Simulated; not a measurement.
# H_i (bond centre, by O) in BaTiO3 (R3m), charge −1, part 2 of 2

One charge state (−1) of a hydrogen interstitial in BaTiO3 (R3m), run in a cell of 40 host atoms with 1 H put in.

Plane-wave PAW DFT, LDA; relaxation and single points of a defect supercell at fixed charge in a uniform background.

So far: The starting structure; Geometry, LDA.

## 3. Single point on the relaxed structure

Level of this step: plane-wave PAW DFT, LDA; single point of a charged defect supercell on the structure relaxed with LDA; PAW set soft_1.

This run also reports how far each state near the gap is spread, and the spin density at the nuclei.

qm1_M2.point/input.yaml reads:

```yaml
crystal:
  checkpoint: "../qm1_M2.relax.run"
  host: checkpoint
total_charge: -1
basis:
  ecutwfc: 420
  xc_grid: 2
hamiltonian:
  xc: lda
  pseudopotentials: { kind: paw, paw: { folder: soft_1 }, xc_functional: pbe }
kpoints:
  mp_grid: { grid: [1, 1, 1], shift: [0.25, 0.25, 0.25] }
magnetization:
  spin_polarized: true
  initial_magnetization: 2
  spin_locking: { lock_magnetization: hard }
scf:
  occupations: { method: fixed }
  max_iter: 100
output:
  forces: true
  eigenvalues: true
  charged_corrections:
    epsilon: [6.34, 6.34, 6.04]
    static_epsilon: [86.5, 86.5, 48.1]
    defect_position: [0.750572, 0.750572, 0.373264]
  eigenstates: { localisation: true }
  populations: true
  efg: {}
checkpoint:
  write: "../qm1_M2.point.run"
  compress: false
  write_wavefunctions: false
  write_every: 100000
```

Command:

```console
$ dft run input.yaml --threads 4 --pin off --max-ram 15073MiB --backend cpu --events-out ev --progress --plain --runs-dir out
```

Numbers of over 12 decimals in the logs are rounded to 6 here.

Output:

```text
[...]
crystal.checkpoint: the structure is that of <dir>, a `relax` run, at its step 14: its result, under lda at a charge of -1 e; 41 atoms read, 5 with a starting moment; this run starts in the magnetic order that was found there; [...]
Ba: output.efg is read without spin–orbit coupling, which moves field gradients at and beside such atoms by some per cent and up to a factor of two; PAW files take it under magnetization.noncollinear and magnetization.spin_orbit
[...]
Crystal: 41 atoms, lattice volume = 491.293 Å³
Basis set: ecut = 420 eV, 9651 PW (Γ), exchange–correlation on 108×108×108 points (8 copies of the dense FFT grid, shifted against one another)
Bands: 203, of which v1, the nominal top of the filled ones, is band 161 counted from 1 (160 counted from 0)
Symmetry: 1 space group operations
[...]
k-points: 1
[...]
Starting moments: Σ|m| = 2 μB on 5 of 41 sites
[...]
SCF iter   1: F=—  HF=-79242.580351 eV  |F-HF|=—  |Δ(HF+E_count)|=         —  Δρ=3.37e-2 (↑3.37e-2 ↓2.90e-2)  dr2=2.04e1  dr2_m=5.61e-1  M=2.000 μB ∫|m|=2.218 μB  β_m=0.30  ethr=3.10e-3  ⟨swp⟩=5.0  Hψ=1283  notcnv=0  defer=74
[...]
SCF iter  18: F=-79238.443018 eV  HF=-79238.443018 eV  |F-HF|=5.44e-9  |Δ(HF+E_count)|=   3.15e-8  Δρ=8.71e-7 (↑8.71e-7 ↓6.65e-7)  dr2=1.06e-8  dr2_m=4.11e-10  M=2.000 μB ∫|m|=2.210 μB  ethr=3.11e-11  ⟨swp⟩=12.0  Hψ=2136  notcnv=0
SCF 1 converged in 18 iterations: F = -79238.443018 eV  dr2 = 1.06e-8
[...]
SCF converged after 18 iterations
[...]
Magnetization: 2.0000 μB (162.0000 up, 160.0000 down)
Absolute magnetization: 2.2125 μB (∫|ρ↑−ρ↓|, with the PAW one-centre terms)
[...]
Per-site moments (μB) at R_I (Å): [(0.00333858, 1.134755), (0.141396, 0.803956), (-0.00203137, 0.815427), [... 38 left out ...]
Free energy (F): -79238.443018 eV
[...]
Internal energy: -79238.443018 eV  (E = F + TS)
E sigma→0 (E₀):  -79238.443018 eV
Fermi energy:    13.204466 (↑ 13.204466, ↓ 10.409632) eV
[...]
--- Forces (eV/Å), atoms counted from 1 ---
  atom   1  Ba    -0.00266971    -0.00023140    -0.00111965
  atom   2  Ti     0.00375035     0.00263656    -0.00454670
  [... 3 atoms left out ...]
  atom   6  Ba     0.00087029    -0.00274186     0.00315730
  [... 8 atoms left out ...]
  atom  15  O     -0.00611871     0.00151520     0.00583420
  [... 7 atoms left out ...]
  atom  23  O     -0.00038224    -0.00774518    -0.00752444
  [... 2 atoms left out ...]
  atom  26  Ba     0.00218066    -0.00151391     0.00189673
  [... 5 atoms left out ...]
  atom  32  Ti     0.00030320     0.00667664    -0.00857154
  atom  33  O     -0.00453654    -0.00902909    -0.00133592
  atom  34  O      0.00899100     0.00190420    -0.00167179
  atom  35  O     -0.00811244     0.00182854     0.00658064
  [... 1 atom left out ...]
  atom  37  Ti    -0.00584218     0.00890068     0.00438318
  [... 3 atoms left out ...]
  atom  41  H      0.00343224    -0.00308410    -0.00053953
  max |Σ_I F_I| component: 1.14e-5 eV/Å
--- PAW observables at the nuclei: V_zz in 10²¹ V/m², potentials from the cell's mean, atoms counted from 1 ---
  [... 10 lines on atoms farther from the defect left out ...]
  atom   6  Ba V_zz =    +3.583239   η = 0.2224   by run symmetry: allowed
            electrostatic potential = -9629.928786 V   contact ρ = 2220979.802664 e/Å³   contact ρ_s (e/Å³): all electrons -0.053914, valence -0.050288
  [... 16 lines on atoms farther from the defect left out ...]
  atom  15  O  V_zz =    +1.570543   η = 0.3451   by run symmetry: allowed
[...]
atom  23  O  V_zz =    +2.421343   η = 0.7652   by run symmetry: allowed
[...]
atom  26  Ba V_zz =    -1.665179   η = 0.7307   by run symmetry: allowed
[...]
atom  32  Ti V_zz =    +1.584500   η = 0.3627   by run symmetry: allowed
[...]
atom  33  O  V_zz =    +1.313263   η = 0.6809   by run symmetry: allowed
[...]
atom  34  O  V_zz =   +10.382988   η = 0.4175   by run symmetry: allowed
[...]
atom  35  O  V_zz =    +1.599648   η = 0.3669   by run symmetry: allowed
[...]
atom  37  Ti V_zz =    +1.086573   η = 0.6635   by run symmetry: allowed
[...]
atom  41  H  V_zz =    +3.004387   η = 0.0073   by run symmetry: allowed
[...]
F Makov-Payne    = n/a  (the rows are of the electrons' constant alone; dft place-levels tells what screens the charge)
[...]
--- Band table (eV) ---
[...]
--- Löwdin populations: 41 sites ---
  site symbol       q [e]    m [muB]
     0     Ba      8.2118     0.0005
     1     Ti     10.8965     0.2204
  [... 3 atoms left out ...]
     5     Ba      8.2164     0.0007
  [... 8 atoms left out ...]
    14      O      6.8932    -0.0062
  [... 7 atoms left out ...]
    22      O      6.8996    -0.0050
  [... 2 atoms left out ...]
    25     Ba      8.2172     0.0007
  [... 5 atoms left out ...]
    31     Ti     10.9211     0.3090
    32      O      6.8675    -0.0045
    33      O      6.8104     0.0010
    34      O      6.8954    -0.0038
  [... 1 atom left out ...]
    36     Ti     10.9007     0.3150
  [... 3 atoms left out ...]
    40      H      0.7169     0.0007
  spilling = 0.009770 (of n_electrons = 322.000000)
```

Elapsed: 29 s, on 4 threads of Arm Neoverse V1, shared host; peak memory 1.4 GiB; 1.8 min of CPU time.

In the SCF lines HF is the Harris–Foulkes energy and dr2 the Hartree energy of the density residual, in eV; the loop may stop once dr2 is under the threshold and the program's other checks hold. Hψ counts applications of the Hamiltonian.

From eigenstates.tsv, first k-point; energies on the run's zero. The participation number counts the atoms that a state is spread over, of 41; bands count from 0.

```csv
spin,band,energy (eV),occupation,participation,largest share on,share
down,154,10.212,1.00,19.1,O19,0.12
down,155,10.231,1.00,23.9,O24,0.08
down,156,10.297,1.00,16.1,O19,0.09
down,157,10.349,1.00,21.4,O30,0.07
down,158,10.387,1.00,18.1,O30,0.09
down,159,10.410,1.00,17.2,O15,0.08
down,160,13.367,0.00,14.4,Ti7,0.11
down,161,13.379,0.00,13.0,Ti7,0.13
down,162,13.405,0.00,12.8,Ti7,0.15
down,163,13.482,0.00,13.3,Ti32,0.11
down,164,13.512,0.00,13.2,Ti22,0.12
up,156,10.297,1.00,15.8,O19,0.10
up,157,10.349,1.00,21.0,O29,0.07
up,158,10.391,1.00,18.4,O30,0.09
up,159,10.413,1.00,17.4,O15,0.08
up,160,13.158,1.00,13.6,Ti37,0.12
up,161,13.204,1.00,14.2,Ti32,0.12
up,162,13.248,0.00,13.8,Ti27,0.12
up,163,13.288,0.00,12.2,Ti17,0.13
up,164,13.311,0.00,13.3,Ti7,0.11
up,165,13.346,0.00,13.4,Ti22,0.12
up,166,14.121,0.00,7.0,Ti22,0.24
```

Under LDA at one point at (¼, ¼, ¼), the highest filled state is spin up, spread over 14 of 41 atoms, and the lowest empty one, 0.04 eV above it, is spin up, spread over 14 of 41 atoms.

Löwdin populations of the atoms near the centre, and their excess over far atoms of the same element, which can also hold differences between inequivalent host sites (the log counts sites from 0):

```csv
atom,distance from the centre (Å),electrons,excess
O34,0.94,6.810,-0.088
H41,1.14,0.717,-
Ti32,1.16,10.921,0.029
O23,2.11,6.900,0.002
O35,2.20,6.895,-0.003
O33,2.22,6.867,-0.031
O15,2.26,6.893,-0.005
Ba6,2.94,8.216,0.003
```

The largest moments in the atoms' spheres: Ti37 0.20, Ti32 0.19, Ti22 0.17, Ti27 0.16, Ti12 0.15, Ti17 0.15 μB.

Isotropic hyperfine couplings from the contact spin densities (Fermi contact term with core polarisation, no dipolar part), the largest:

```csv
atom,isotope,distance from the centre (Å),contact spin density (e/Å³),A (MHz)
Ti37,47Ti,2.99,-0.239,4.5
Ti32,47Ti,1.16,-0.238,4.4
Ti22,47Ti,4.04,-0.201,3.8
Ti27,47Ti,4.90,-0.190,3.6
Ti12,47Ti,4.05,-0.183,3.4
Ti17,47Ti,4.90,-0.177,3.3
Ti2,47Ti,5.64,-0.171,3.2
Ti7,47Ti,6.28,-0.160,3.0
O39,17O,3.01,-0.0617,2.8
Ba1,137Ba,4.10,-0.0611,-2.3
```

## 4. A series in k-mesh

qm1_M2.s0/input.yaml reads:

```yaml
crystal:
  checkpoint: "../qm1_M2.relax.run"
  host: checkpoint
total_charge: -1
basis:
  ecutwfc: 420
  xc_grid: 2
hamiltonian:
  xc: lda
  pseudopotentials: { kind: paw, paw: { folder: soft_1 }, xc_functional: pbe }
kpoints:
  mp_grid: { grid: [1, 1, 1] }
magnetization:
  spin_polarized: true
  initial_magnetization: 2
  spin_locking: { lock_magnetization: hard }
scf:
  occupations: { method: fermi_dirac, width: 0.01 }
  max_iter: 100
output:
  forces: true
  eigenvalues: true
  charged_corrections:
    epsilon: [6.34, 6.34, 6.04]
    static_epsilon: [86.5, 86.5, 48.1]
    defect_position: [0.750572, 0.750572, 0.373264]
checkpoint:
  write: "../qm1_M2.s0.run"
  compress: false
  write_wavefunctions: false
  write_every: 100000
```

Single points on the same structure, on Arm Neoverse V1, shared host:

```csv
setting,threads,energy less the last (eV),largest force (eV/Å),SCF cycles,time,peak memory (GiB)
1x1x1 Gamma,4,5.0533,1.015,18,14 s,0.93
1x1x1 zone corner,4,-0.7259,0.425,34,24 s,1.2
2x2x2 Gamma,4,-0.1514,0.202,19,1.7 min,2.9
2x2x2 shifted,4,0.1968,0.085,18,1.8 min,2.3
3x3x3 Gamma,4,0.0000,0.073,17,5.9 min,3.4
```

## 5. What came out

- charge: −1
- total moment: 2.00 μB, locked in the input
- energy gained in the first finished relaxation of this state as set up: 12.57 eV, from the start as set up
- largest displacement from the places given at the start: 1.14 Å
- neighbours of H41: O 1.00, O 1.75, Ti 2.04, Ba 2.37, Ba 2.37, O 2.51 Å
- highest filled state at the first k-point: spin up, spread over 14 of 41 atoms
- lowest empty state at the first k-point: 0.04 eV above it, spin up, spread over 14 of 41 atoms
- largest moment in an atom's sphere: 0.20 μB on Ti37; 1 other comes within a tenth of that

At charge −1 the cell relaxes by 12.57 eV from its start (a figure that depends in part on that start) in its first finished relaxation; after the last one (LDA) atoms stand up to 1.14 Å from the places given at the start; at the first k-point the highest filled state is spread over 14 of 41 atoms and the lowest empty one lies 0.04 eV above it. The energy fell by 12.573 eV from the randomly displaced start; against the sites as typed, H41 ends farthest off, by 1.14 Å, once the mean shift is taken out. H41 ends 1.14 Å from where it was put, so the defect's name tells the start alone. Under LDA the spin or a carrier reads as spread out; as far as it is, those hyperfine couplings shrink as the cell grows and aren't those of a centre alone. Limits: one k-point off the zone centre stands for the whole zone; the images are only 7.9 Å apart; the static dielectric constant is over ten times the electronic one, which points to a soft mode and may be far too large; LDA makes the gap too small and tends to spread out bound carriers; spin–orbit coupling, which can matter with heavy atoms, is left out.

[Logs are printed without paths, hosts, clocks, repeated set-up lines and the standing remarks that a program may print on its own settings, such as how far it seeks lower states.]

[Hosts, paths, dates, database ids (printed as entryN), source tags and the programs' standing remarks are cut or masked in the printed files.]

[A defect's name tells the site on which it was built; relaxed atoms can leave that site.]

[For some hosts the program warned that the k-mesh of the response run may be too coarse for force constants and the static dielectric constant; such warnings are not shown here.]
